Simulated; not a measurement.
# From response functions to U, by hand: EuAl2Si2

What arithmetic lies between the response of the shell of EuAl2Si2 and its U?

Calculated with an electronic-structure code; PBE, U by linear response; plane waves, U on orthogonalised atomic orbitals unless named otherwise, collinear spin, no spin–orbit coupling.

### Step 1. Starting point

The structure is trigonal, space group P-3m1 (No. 164). Conventional cell: a = 4.181 Å, b = 4.181 Å, c = 7.259 Å, α = 90.00°, β = 90.00°, γ = 120.00°. Eu has 6 Si at 3.07 Å nearest. Al has 4 Si at 2.54 to 2.67 Å nearest. Si has 4 Al at 2.54 to 2.67 Å and 3 Eu at 3.07 Å nearest. Farther neighbours are not listed.

### Step 2. The response run

input.yaml

```yaml
crystal:
  lattice:
    - [4.181, 0.0, 0.0]
    - [-2.0905, 3.620852213, 0.0]
    - [0.0, 0.0, 7.259]
  atoms:
    - { symbol: Eu, position: [0.0, 0.0, 0.0], spin: 7.6 }
    - { symbol: Al, position: [0.333333333, 0.666666667, 0.6298] }
    - { symbol: Al, position: [0.666666667, 0.333333333, 0.3702] }
    - { symbol: Si, position: [0.333333333, 0.666666667, 0.2617] }
    - { symbol: Si, position: [0.666666667, 0.333333333, 0.7383] }
magnetization:
  spin_polarized: true
kpoints:
  mp_grid: { grid: [8, 8, 4] }
hamiltonian:
  xc: pbe
  hubbard:
    sites: [{ species: Eu, l: f, u_eff: linear-response }]
    projectors: ortho-atomic
    lr: { qmesh: [2, 2, 1] }
scf:
  occupations: { method: fermi_dirac, width: 0.1 }
output:
  eigenvalues: true
```

The run is started by

```
> dft run input.yaml --threads 4 --pin off --max-ram 8192MiB --backend cpu --events-out ev --progress --plain --runs-dir out
```

Numbers of over 12 decimals in the logs are rounded to 6 here.

Log:

```text
Engine: dft, aarch64-unknown-linux-gnu
Pseudopotentials: kind: paw
Pseudopotential: Eu, paw, valence charge 17, recommended cutoff 420 eV (normal), Eu.paw
Pseudopotential: Al, paw, valence charge 3, recommended cutoff 420 eV (normal), Al.paw
Pseudopotential: Si, paw, valence charge 4, recommended cutoff 420 eV (normal), Si.paw
Functional definition: PBE
  parameter kappa = 0.804
[...]
k-point 0 ↑: bands = [... 12 lower, 5.8513, 5.9388, 6.5817, 6.5817, 8.1597, 8.4124, 8.4124, 8.7816, ... 5 higher]
  k-point 1 ↑: bands = [... 12 lower, 5.8541, 5.9388, 6.7634, 6.7634, 7.0082, 7.9186, 7.9186, 8.4385, ... 5 higher]
  k-point 2 ↑: bands = [... 12 lower, 5.8569, 5.9388, 6.0114, 7.2094, 7.2094, 7.2783, 7.2783, 8.4290, ... 5 higher]
  k-point 34 ↓: bands = [... 12 lower, 9.2648, 9.5410, 10.9413, 11.8366, 12.1646, 12.9412, 13.3481, 13.7097, ... 5 higher]
Occupation matrices written to <dir>
[key lines of the parts left out:]
SCF converged after 13 iterations
Magnetization: 7.0217 μB (19.0108 up, 11.9892 down)
Free energy (F): -11114.407721 eV
Fermi energy:    7.912500 eV
```

Run time: 42 s. Hardware: 4 threads of Arm Neoverse V2, shared host; peak memory 1.2 GiB; 2.7 min of CPU time.

The cell holds one Eu shell, so at each wavevector the bare response χ₀ and the screened one χ are single numbers (electrons per eV of shift):

| q (fractions) | weight | χ₀ | χ |
| --- | --- | --- | --- |
| 0 0 0 | 0.25 | -0.5128 | -0.1164 |
| 0 -0.5 0 | 0.75 | -1.321 | -0.1285 |

### Step 3. U from the wavevectors

In the supercell that the mesh stands for, the matrices χ₀ and χ are diagonal in q. The on-site element of χ₀⁻¹ − χ⁻¹ is then the weighted mean of 1/χ₀(q) − 1/χ(q):

| q | 1/χ₀ | 1/χ | difference (eV) | × weight |
| --- | --- | --- | --- | --- |
| 0 0 0 | -1.950 | -8.591 | 6.641 | 1.660 |
| 0 -0.5 0 | -0.757 | -7.782 | 7.025 | 5.269 |

The sum is U = 6.93 eV.

### Step 4. What came out

| Quantity | Value |
| --- | --- |
| U by hand | 6.93 eV |
| the program's plain matrix element | 6.93 eV |
| the U that it reports | 7.02 eV |

The hand sum gives 6.93 eV against the program's plain element of 6.93 eV; it reports 7.02 eV, after a correction for the finite mesh. The point q = 0 alone, where all images are shifted together, would give 6.64 eV. Inverting the averaged responses instead, 1/⟨χ₀⟩ − 1/⟨χ⟩ = 7.08 eV, leaves out how a shift on one site moves its neighbours. U belongs to the state on which the response was measured and to the projectors (ortho-atomic); the state printed in the log is the closing SCF at the computed U.

[Logs and program files are shortened in this print: banners, set-up blocks, solver, clock and traceback lines can be left out without a mark of their own.]

[Logs are printed without paths, hosts, clocks, repeated set-up lines and the standing remarks that a program may print on its own settings, such as how far it seeks lower states.]

[Hosts, paths, dates, database ids (printed as entryN), source tags and the programs' standing remarks are cut or masked in the printed files.]

[Where a cell is said to come from a database of computed structures, the database is the Materials Project.]
